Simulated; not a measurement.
# Angle-resolved view of trilayer T-MgBr2, part 2 of 3

How far below the vacuum do the levels of trilayer T-MgBr2 lie, and where along the normal do they sit?

DFT, PBEsol, plane-wave PAW, default files, scalar-relativistic.

So far: Set-up; Relaxation.

## (3) Layer-resolved bands, DOS and potential

This is the main run. States are solved along the surface zone's path and weighed by where they lie along the normal, since photoemission sees the top layers.

Input file input.yaml:

```yaml
crystal:
  lattice:
    - [3.772558904, 0.0, 0.0]
    - [-1.886279452, 3.2671318482, 0.0]
    - [0.0, 0.0, 30.65]
  atoms:
    - { symbol: Br, position: [0.3333333333, 0.6666666667, 0.7474259115] }
    - { symbol: Mg, position: [0.0, 0.0, 0.6980846046] }
    - { symbol: Br, position: [0.6666666667, 0.3333333333, 0.6489138017] }
    - { symbol: Br, position: [0.3333333333, 0.6666666667, 0.5490996379] }
    - { symbol: Mg, position: [0.0, 0.0, 0.5] }
    - { symbol: Br, position: [0.6666666667, 0.3333333333, 0.4509003621] }
    - { symbol: Br, position: [0.3333333333, 0.6666666667, 0.3510861983] }
    - { symbol: Mg, position: [0.0, 0.0, 0.3019153954] }
    - { symbol: Br, position: [0.6666666667, 0.3333333333, 0.2525740885] }
kpoints:
  mp_grid: { grid: [12, 12, 1] }
scf:
  occupations: { method: fermi_dirac, width: 0.02 }
  n_extra_bands: 13
hamiltonian:
  xc: pbesol
  pseudopotentials: { kind: paw }
output:
  forces: true
  write_potential: true
  volumetric_format: []
  efg: { contact_densities: true }
  dos:
    projected: true
    de: 0.05
    e_range: [-30, 12]
    method: { smearing: { sigma: 0.12, scheme: gaussian } }
  eigenstates:
    kpoints:
      - [0.33333333, 0.33333333, 0.0]
      - [0.31666667, 0.31666667, 0.0]
      - [0.3, 0.3, 0.0]
      - [0.28333333, 0.28333333, 0.0]
      - [0.26666667, 0.26666667, 0.0]
      - [0.25, 0.25, 0.0]
      # [... 40 more points ...]
      - [0.36666667, 0.26666667, 0.0]
      - [0.35, 0.3, 0.0]
    e_range: [-8.0, 6.0]
    unfold:
      supercell_matrix: [[1, 0, 0], [0, 1, 0], [0, 0, 1]]
      layers:
        axis: 3
        edges: [0.122068, 0.326501, 0.426072, 0.573928, 0.673498, 0.877931]
```

The run is started by

```sh
> dft run input.yaml --threads 4 --pin off --max-ram 12288MiB --backend cpu --events-out ev --progress --plain --runs-dir out
```

Numbers of over 12 decimals in the logs are rounded to 6 here.

Output:

```text
[...]
Crystal: 9 atoms, lattice volume = 377.775 Å³
Basis set: ecut = 420 eV, 7375 PW (Γ), exchange–correlation on 54×54×432 points (8 copies of the dense FFT grid, shifted against one another)
Bands: 49, of which v1, the nominal top of the filled ones, is band 36 counted from 1 (35 counted from 0)
Symmetry: 12 space group operations
[...]
k-points: 19 of 144
[...]
SCF iter   1: F=—  HF=-22168.482163 eV  |F-HF|=—  |Δ(HF+E_count)|=         —  Δρ=1.56e-3  dr2=9.82e-3  ethr=1.77e-3  ⟨swp⟩=12.0  Hψ=5504  notcnv=0  defer=18
[...]
SCF iter   7: F=-22168.483602 eV  HF=-22168.483602 eV  |F-HF|=3.63e-9  |Δ(HF+E_count)|=   1.24e-8  Δρ=1.94e-6  dr2=3.19e-8  ethr=1.39e-10  ⟨swp⟩=26.5  Hψ=8209  notcnv=0
SCF 1 converged in 7 iterations: F = -22168.483602 eV  dr2 = 3.19e-8
[...]
NSCF: frozen V_eff on 48 k-points
SCF converged after 7 iterations
Free energy (F): -22168.483602 eV
[...]
Internal energy: -22168.483602 eV  (E = F + TS)
E sigma→0 (E₀):  -22168.483602 eV
Fermi energy:    1.282294 eV
[...]
--- Forces (eV/Å), atoms counted from 1 ---
  atom   1  Br    -0.00000000     0.00000000     0.05307623
  atom   2  Mg     0.00000000     0.00000000     0.03842438
  atom   3  Br    -0.00000000    -0.00000000     0.02840737
  atom   4  Br     0.00000000     0.00000000    -0.01032339
  atom   5  Mg    -0.00000000     0.00000000     0.00000000
  atom   6  Br     0.00000000    -0.00000000     0.01032339
  atom   7  Br    -0.00000000     0.00000000    -0.02840737
  atom   8  Mg     0.00000000     0.00000000    -0.03842438
  atom   9  Br    -0.00000000    -0.00000000    -0.05307623
  max |Σ_I F_I| component: 3.70e-17 eV/Å
--- PAW observables at the nuclei: V_zz in 10²¹ V/m², potentials from the cell's mean, atoms counted from 1 ---
  atom   1  Br V_zz =    -2.348085   η = 0.0000   by run symmetry: allowed
            electrostatic potential = -4901.707457 V   contact ρ = 292711.384940 e/Å³
  atom   2  Mg V_zz =    +0.050866   η = 0.0000   by run symmetry: allowed
            electrostatic potential = -1094.534986 V   contact ρ = 7762.117778 e/Å³
  atom   3  Br V_zz =    -2.588891   η = 0.0000   by run symmetry: allowed
            electrostatic potential = -4901.680500 V   contact ρ = 292711.988568 e/Å³
  atom   4  Br V_zz =    -2.666996   η = 0.0000   by run symmetry: allowed
            electrostatic potential = -4901.681173 V   contact ρ = 292711.973951 e/Å³
  atom   5  Mg V_zz =    +0.065981   η = 0.0000   by run symmetry: allowed
            electrostatic potential = -1094.536476 V   contact ρ = 7762.133883 e/Å³
  atom   6  Br V_zz =    -2.666996   η = 0.0000   by run symmetry: allowed
            electrostatic potential = -4901.681173 V   contact ρ = 292711.973951 e/Å³
  atom   7  Br V_zz =    -2.588891   η = 0.0000   by run symmetry: allowed
            electrostatic potential = -4901.680500 V   contact ρ = 292711.988568 e/Å³
  atom   8  Mg V_zz =    +0.050866   η = 0.0000   by run symmetry: allowed
            electrostatic potential = -1094.534986 V   contact ρ = 7762.117778 e/Å³
  atom   9  Br V_zz =    -2.348085   η = 0.0000   by run symmetry: allowed
            electrostatic potential = -4901.707457 V   contact ρ = 292711.384940 e/Å³
--- Band table (eV; the first three rows and the last of 19) ---
  k-point 0: bands = [... 32 lower, -1.0835, -1.0750, -1.0538, -1.0538, 3.5444, 3.9401, 4.4671, 4.9077, ... 9 higher]
  k-point 1: bands = [... 32 lower, -1.1765, -1.1083, -1.0712, -1.0248, 3.8780, 4.2188, 4.6989, 5.2208, ... 9 higher]
  k-point 2: bands = [... 32 lower, -1.2739, -1.1889, -1.1363, -1.0822, 4.5833, 4.7805, 5.0833, 5.7777, ... 9 higher]
  k-point 18: bands = [... 32 lower, -1.8308, -1.8308, -1.5636, -1.5636, 4.9064, 5.2871, 5.6996, 6.4773, ... 9 higher]
```

Run time: 10 s. Hardware: 4 threads of AMD EPYC 9R14 (Zen 4), shared host; peak memory 1.1 GiB.

In the SCF lines HF is the Harris–Foulkes energy and dr2 the Hartree energy of the density residual, in eV; the loop may stop once dr2 is under the threshold and the program's other checks hold. Hψ counts applications of the Hamiltonian.

This step gave:

```yaml
free_energy: -22168.4836 eV
fermi_energy: 1.282 eV
gap_on_the_k_mesh: 4.569 eV
zero_of_energy: valence-band maximum
share_of_occupied_states_in_no_projected_shell: 0.0118 of the occupied states in the window
ionisation_potential_upper_face: 7.233 eV
ionisation_potential_lower_face: 7.233 eV
```

A(k,E), total over k along the path and E. Zero: valence-band maximum.

Values in eV⁻¹, 12 rows by 16 columns, each cell a mean:
```
 2.4  2.1  3.0  3.9  4.5  2.5  1.8  1.9  3.6  3.4  3.1  3.3  3.2  4.0  2.6  2.3
 1.9  2.3  2.2  2.2  2.5  3.0  3.1  3.2  2.7  3.0  3.4  3.0  2.5  2.7  2.5  2.0
 0.1  0.1  0.1  0.1  0.3  1.5  2.1  1.8  0.7  0.2  0.4  1.3  2.0  0.8  0.1  0.1
 0.0  0.0  0.0  0.1  0.1  0.1  0.2  0.2  0.1  0.1  0.1  0.1  0.1  0.1  0.1  0.0
 0.0  0.0  0.0  0.1  0.1  0.1  0.1  0.1  0.1  0.1  0.1  0.1  0.1  0.1  0.0  0.0
 0.1  0.1  0.1  0.1  0.1  0.1  0.2  0.1  0.1  0.1  0.1  0.1  0.1  0.1  0.1  0.1
 0.2  0.2  0.3  0.4  0.7  1.3  1.9  1.6  1.0  0.6  0.4  0.3  0.3  0.2  0.2  0.2
 4.0  3.9  4.7  6.6  8.0 10.2 10.2 10.4  9.2  7.4  6.4  5.8  5.6  5.2  4.3  4.0
 3.8  4.9  5.3  4.6  4.4  1.7  1.1  1.3  3.0  4.2  3.9  4.5  4.7  5.1  5.0  3.8
 7.0  5.5  4.8  4.0  2.2  1.7  1.6  1.6  1.9  3.3  4.2  2.9  2.4  2.6  4.2  6.9
 1.0  1.4  0.8  0.4  0.7  1.0  1.2  1.1  0.9  0.5  1.1  2.5  3.0  2.8  2.3  1.1
 0.1  0.1  0.1  0.1  0.1  0.1  0.1  0.1  0.1  0.1  0.1  0.1  0.1  0.1  0.1  0.1
```
Columns: k along the path (Å⁻¹) from 0 to 2.63; rows upwards: E (eV) from -5.39 to 7.64.

A(k,E), top over k along the path and E. Zero: valence-band maximum.

Ten even steps from '_' (0.01 eV⁻¹) to '@' (2.68 eV⁻¹), each cell a mean:
```
::::::::--++++++++--::......::----::::::------::--====::::::
..........::::..::--..........::------::::::::----::..__....
::::::--::::::--::..::::::::::..::----::..........__::--::::
________________..::::..::....::::____..----::::----..______
____________________..::::::..________________..____________
____________________________________________________________
____________________________________________________________
____________________________________________________________
____________________________________________________________
____________________________________________________________
____________________________________________________________
____________________________________________________________
________________....::--==--::....__________________________
..::::::----==++**##@@@@@@@@@@##**++++++++==------::::::::..
====--==++++++====++==::::::--++++++======++****++++========
..::------::--==--..__________..------::::------==++==--::..
====----------::__________________::::::..__________::----==
++++--------::::::..............::::::----::::::::::::--==++
::::::::::::........::::::::::........::----------------::::
____________________________________________......__________
____________________________________________________________
____________________________________________________________
```
Columns: k along the path (Å⁻¹) from 0 to 2.63; rows upwards: E (eV) from -5.39 to 7.64.

A(k,E), middle over k along the path and E. Zero: valence-band maximum.

Ten even steps from '_' (0.01 eV⁻¹) to '@' (4.42 eV⁻¹), each cell a mean:
```
::::......::::--::____________________....::::::::::::::::::
......__......__..::__________::::::::............::..__....
......::::....::::..::::::::::....::::::......::..__..::....
__________________......::::......__....::::::::::::..______
____________________..______..________________..____________
____________________________________________________________
____________________________________________________________
____________________________________________________________
____________________________________________________________
____________________________________________________________
____________________________________________________________
____________________________________________________________
________________....::------::::....________________________
::::::::::--==++++**%%@@@@@@%%##++++++======------::::::::::
::::::::--========++--::....--++++==========++++====----::::
..::--------::----....________..--::::::..::------==----::..
--------::::--::__________________::::......______..::------
++==--------::......................::--::::........::--==++
::------::::..........................::------::----------::
____________________________________________........________
____________________________________________________________
____________________________________________________________
```
Columns: k along the path (Å⁻¹) from 0 to 2.63; rows upwards: E (eV) from -5.39 to 7.64.

Peaks of A(k,E) at the labelled points: for each region the eleven nearest the zero at most, each over 6 % of that point's highest, and the highest may be left out; weight and spread sum the levels within three half widths or 0.3 eV, so near peaks share levels. Peaks of the spectral function, the first 40 of 96 rows:

| point | weight on | E (eV) | A (1/eV) | weight near the peak | rms spread of levels (eV) |
| --- | --- | --- | --- | --- | --- |
| K | total | -3.09 | 7.495 | 5 | 0.166 |
| K | total | -2.81 | 9.451 | 5 | 0.147 |
| K | total | -2.63 | 9.892 | 6 | 0.152 |
| K | total | -2.47 | 9.081 | 4 | 0.092 |
| K | total | -2.13 | 5.479 | 2 | 0.086 |
| K | total | -1.95 | 5.798 | 3 | 0.127 |
| K | total | -1.11 | 7.407 | 2 | 0 |
| K | total | -0.81 | 7.877 | 6 | 0.234 |
| K | total | -0.55 | 7.41 | 4 | 0.134 |
| K | total | 5.93 | 3.479 | 1 | 0 |
| K | total | 6.31 | 3.635 | 1 | 0 |
| K | top | -3.11 | 1.579 | 0.773 | 0.139 |
| K | top | -2.63 | 2.333 | 1.201 | 0.131 |
| K | top | -2.47 | 2.092 | 1.008 | 0.092 |
| K | top | -2.13 | 1.032 | 0.432 | 0.084 |
| K | top | -1.97 | 1.289 | 0.561 | 0.112 |
| K | top | -1.11 | 1.405 | 0.362 | 0 |
| K | top | -0.81 | 2.105 | 1.221 | 0.207 |
| K | top | -0.55 | 1.159 | 0.859 | 0.124 |
| K | top | 5.93 | 0.597 | 0.158 | 0 |
| K | top | 6.31 | 1.213 | 0.355 | 0 |
| K | top | 6.73 | 0.77 | 0.209 | 0 |
| K | middle | -3.23 | 2.303 | 0.953 | 0.102 |
| K | middle | -3.01 | 2.283 | 1.966 | 0.181 |
| K | middle | -2.83 | 3.81 | 1.469 | 0.106 |
| K | middle | -2.45 | 2.848 | 0.801 | 0.053 |
| K | middle | -2.13 | 1.985 | 0.484 | 0.028 |
| K | middle | -1.83 | 1.752 | 0.459 | 0.022 |
| K | middle | -1.11 | 2.503 | 0.734 | 0 |
| K | middle | -0.53 | 2.715 | 0.867 | 0.062 |
| K | middle | 5.93 | 1.323 | 0.405 | 0 |
| K | middle | 6.73 | 1.401 | 0.421 | 0 |
| K | middle | 7.51 | 2.251 | 0.695 | 0 |
| Γ | total | -3.53 | 3.533 | 1 | 0 |
| Γ | total | -3.21 | 3.705 | 1 | 0 |
| Γ | total | -2.81 | 3.495 | 1 | 0 |
| Γ | total | -1.21 | 3.758 | 1 | 0 |
| Γ | total | -0.41 | 18.85 | 9 | 0.153 |
| Γ | total | -0.07 | 21.59 | 9 | 0.128 |
| Γ | total | 4.57 | 3.491 | 1 | 0 |

The DOS has structure finer than the step of the table below, so its rows give means over 1 eV, whole bins alone (the curve runs from -15.7 to 8.08 eV). Peaks (eV: height): total -13.1: 26.2, -3.1: 11.6, -0.5: 21.0, 7.6: 9.51; Br 4p -3.1: 9.54, -0.5: 20.7; Mg 3s -13.6: 0.964, -3.2: 1.73, 5.7: 2.18, 6.1: 3.68; Br 4s -13.1: 25.8; Mg 3p* 7.6: 8.89.

* holds the states left over by the projection beside any projected weight of its own. DOS against E, zero at the valence-band maximum; means over each step; values in states/eV/cell:

| E (eV) | total | Br 4p | Mg 3s | Br 4s | Mg 3p* |
| --- | --- | --- | --- | --- | --- |
| -15 | 0 | 0 | 0 | 0 | 0 |
| -14 | 1.92 | 0.0153 | 0.372 | 1.53 | 4.3e-5 |
| -13 | 10.1 | 0.0599 | 0.257 | 9.75 | 2.6e-4 |
| -12 | 0 | 0 | 0 | 0 | 0 |
| -11 | 0 | 0 | 0 | 0 | 0 |
| -10 | 0 | 0 | 0 | 0 | 0 |
| -9 | 0 | 0 | 0 | 0 | 0 |
| -8 | 0 | 0 | 0 | 0 | 0 |
| -7 | 0 | 0 | 0 | 0 | 0 |
| -6 | 0 | 0 | 0 | 0 | 0 |
| -5 | 0 | 0 | 0 | 0 | 0 |
| -4 | 0.967 | 0.769 | 0.176 | 0.0157 | 0.00620 |
| -3 | 8.86 | 7.62 | 0.876 | 0.243 | 0.125 |
| -2 | 6.58 | 6.33 | 0.0702 | 0.0270 | 0.158 |
| -1 | 14.0 | 13.7 | 0.0448 | 0.0293 | 0.224 |
| 0 | 5.63 | 5.57 | 0.00463 | 0.00656 | 0.0549 |
| 1 | 0 | 0 | 0 | 0 | 0 |
| 2 | 0 | 0 | 0 | 0 | 0 |
| 3 | 0 | 0 | 0 | 0 | 0 |
| 4 | 0.00356 | 4.5e-4 | 0.00209 | 8.1e-4 | 2.1e-4 |
| 5 | 0.615 | 0.103 | 0.338 | 0.0573 | 0.118 |
| 6 | 5.66 | 0.964 | 2.60 | 0.242 | 1.85 |
| 7 | 6.33 | 0.225 | 0.425 | 0.0381 | 5.64 |

Sums over each group's atoms; a table of it gives point samples, which can step over narrow peaks. DOS of the group against E, zero at the valence-band maximum; 7 of 9 lines; values in states/eV:

| E (eV) | other layers: Br 4p | layer 1: Br 4p | layer 3: Br 4p | other layers: Br 4s | layer 2: Mg 3s | other layers: Mg 3s | middle: Mg 3s |
| --- | --- | --- | --- | --- | --- | --- | --- |
| -14 | 0.00330 | 7.0e-4 | 7.2e-4 | 0.477 | 0.0670 | 0.0670 | 0.0912 |
| -12 | 0 | 0 | 0 | 0 | 0 | 0 | 0 |
| -10 | 0 | 0 | 0 | 0 | 0 | 0 | 0 |
| -8 | 0 | 0 | 0 | 0 | 0 | 0 | 0 |
| -6 | 0 | 0 | 0 | 0 | 0 | 0 | 0 |
| -4 | 0.0324 | 0.00356 | 0.00473 | 4.0e-4 | 0.00193 | 0.00193 | 0.00581 |
| -2 | 4.32 | 1.01 | 0.950 | 0.0173 | 0.0248 | 0.0248 | 0.0288 |
| 0 | 2.24 | 0.453 | 0.495 | 0.00223 | 5.1e-4 | 5.1e-4 | 1.5e-4 |
| 2 | 0 | 0 | 0 | 0 | 0 | 0 | 0 |
| 4 | 0 | 0 | 0 | 0 | 0 | 0 | 0 |
| 6 | 0.758 | 0.182 | 0.180 | 0.183 | 0.972 | 0.972 | 1.06 |

This run's widths, added to any smearing of the DOS itself: Gaussian 0.6 eV, Lorentzian 0.1 eV plus 0.08 an eV of depth. Table of intensity by binding energy, zero at the valence-band maximum; values in % of the maximum within 13 eV:

| binding energy (eV) | 21.2 eV | 40.8 eV | 1486.7 eV | 5414.7 eV |
| --- | --- | --- | --- | --- |
| -1.0 | 1.72 | 1.75 | 1.86 | 1.57 |
| -0.5 | 5.30 | 5.22 | 5.47 | 4.36 |
| 0.0 | 36.5 | 35.6 | 36.8 | 28.5 |
| 0.5 | 95.2 | 94.6 | 95.3 | 73.5 |
| 1.0 | 85.6 | 86.5 | 85.6 | 66.1 |
| 1.5 | 63.8 | 64.3 | 64.2 | 49.8 |
| 2.0 | 44.5 | 44.5 | 45.2 | 35.4 |
| 2.5 | 39.0 | 39.6 | 40.5 | 32.5 |
| 3.0 | 45.5 | 47.3 | 48.9 | 40.4 |
| 3.5 | 29.1 | 30.4 | 32.0 | 26.6 |
| 4.0 | 8.75 | 9.10 | 9.77 | 8.25 |
| 4.5 | 2.72 | 2.88 | 3.23 | 2.94 |
| 5.0 | 1.40 | 1.53 | 1.85 | 1.85 |
| 5.5 | 0.900 | 1.02 | 1.35 | 1.50 |
| 6.0 | 0.638 | 0.759 | 1.13 | 1.38 |
| 6.5 | 0.480 | 0.613 | 1.04 | 1.37 |
| 7.0 | 0.376 | 0.526 | 1.01 | 1.45 |
| 7.5 | 0.303 | 0.477 | 1.05 | 1.59 |
| 8.0 | 0.250 | 0.457 | 1.14 | 1.81 |
| 8.5 | 0.211 | 0.460 | 1.29 | 2.14 |
| 9.0 | 0.180 | 0.490 | 1.53 | 2.60 |
| 9.5 | 0.155 | 0.553 | 1.89 | 3.28 |
| 10.0 | 0.136 | 0.663 | 2.44 | 4.32 |
| 10.5 | 0.119 | 0.856 | 3.34 | 5.98 |
| 11.0 | 0.106 | 1.20 | 4.92 | 8.88 |
| 11.5 | - | 1.90 | 8.03 | 14.6 |
| 12.0 | - | 3.50 | 15.1 | 27.5 |
| 12.5 | - | 7.32 | 32.1 | 58.5 |
| 13.0 | - | 12.5 | 54.9 | 100 |
| 13.5 | - | 11.9 | 51.8 | 94.5 |
| 14.0 | - | 6.98 | 29.7 | 54.0 |
| 14.5 | - | 3.46 | 14.6 | 26.4 |
| 15.0 | - | 1.86 | 7.80 | 14.2 |
| 15.5 | - | 1.14 | 4.76 | 8.63 |

Maxima picked by a test of local sharpness, so broad peaks and shoulders can be missing; peaks within 0.45 eV of a curve's cut are left out. Valence peaks, by row:

| photon energy (eV) | binding energy (eV) | height (% of the maximum within 13 eV) | main shell | its share (%) |
| --- | --- | --- | --- | --- |
| 21.2 | 2.943 | 45.66 | Br 4p | 99.58 |
| 21.2 | 0.6429 | 100 | Br 4p | 99.98 |
| 40.8 | 13.19 | 13.27 | Br 4s | 92.16 |
| 40.8 | 2.993 | 47.5 | Br 4p | 93.71 |
| 40.8 | 0.6429 | 100 | Br 4p | 99.55 |
| 1487 | 13.19 | 58.1 | Br 4s | 98.83 |
| 1487 | 2.993 | 49.09 | Br 4p | 92.41 |
| 1487 | 0.6429 | 100 | Br 4p | 99.48 |
| 5415 | 13.19 | 106 | Br 4s | 99.48 |
| 5415 | 2.993 | 40.48 | Br 4p | 85.95 |
| 5415 | 0.6429 | 77.09 | Br 4p | 98.88 |

The planar mean, electrostatic potential oscillates, so the rows of the table below give means over windows of 1 Å about each position, cut where the curve ends. Its maxima inside the range that stand out by 2 % of the span (Å: eV): 8.7: -0.939, 9.9: -0.885, 12.3: 6.56, 14.6: -0.994, 16.0: -0.994, 18.3: 6.56, 20.7: -0.885, 22.0: -0.939. Its minima: 7.8: -7.64, 9.2: -5.70, 10.6: -7.60, 13.9: -7.67, 15.3: -5.73, 16.7: -7.67, 20.0: -7.60, 21.4: -5.70, 22.8: -7.64.

From the valence-band maximum. Table of planar mean, electrostatic potential by z; means over each step:

| z (Å) | planar mean, electrostatic potential (eV) |
| --- | --- |
| 0 | 7.23 |
| 1 | 7.23 |
| 2 | 7.23 |
| 3 | 7.23 |
| 4 | 7.23 |
| 5 | 7.22 |
| 6 | 6.97 |
| 7 | 1.60 |
| 8 | -5.54 |
| 9 | -3.60 |
| 10 | -3.07 |
| 11 | -4.55 |
| 12 | 5.72 |
| 13 | 2.46 |
| 14 | -5.90 |
| 15 | -3.42 |
| 16 | -2.99 |
| 17 | -5.10 |
| 18 | 5.38 |
| 19 | 3.19 |
| 20 | -5.99 |
| 21 | -3.22 |
| 22 | -2.87 |
| 23 | -5.54 |
| 24 | 5.04 |
| 25 | 7.15 |
| 26 | 7.23 |
| 27 | 7.23 |
| 28 | 7.23 |
| 29 | 7.23 |
| 30 | 7.23 |

(Part 2 of 3 ends here.)

[Logs are printed without paths, hosts, clocks, repeated set-up lines and the standing remarks that a program may print on its own settings, such as how far it seeks lower states.]

[Hosts, paths, dates, database ids (printed as entryN), source tags and the programs' standing remarks are cut or masked in the printed files.]

[Maps of the electrostatic potential energy from the program leave out the sawtooth potential of an applied field or a dipole correction, so their vacuum need not be flat; work functions include it.]
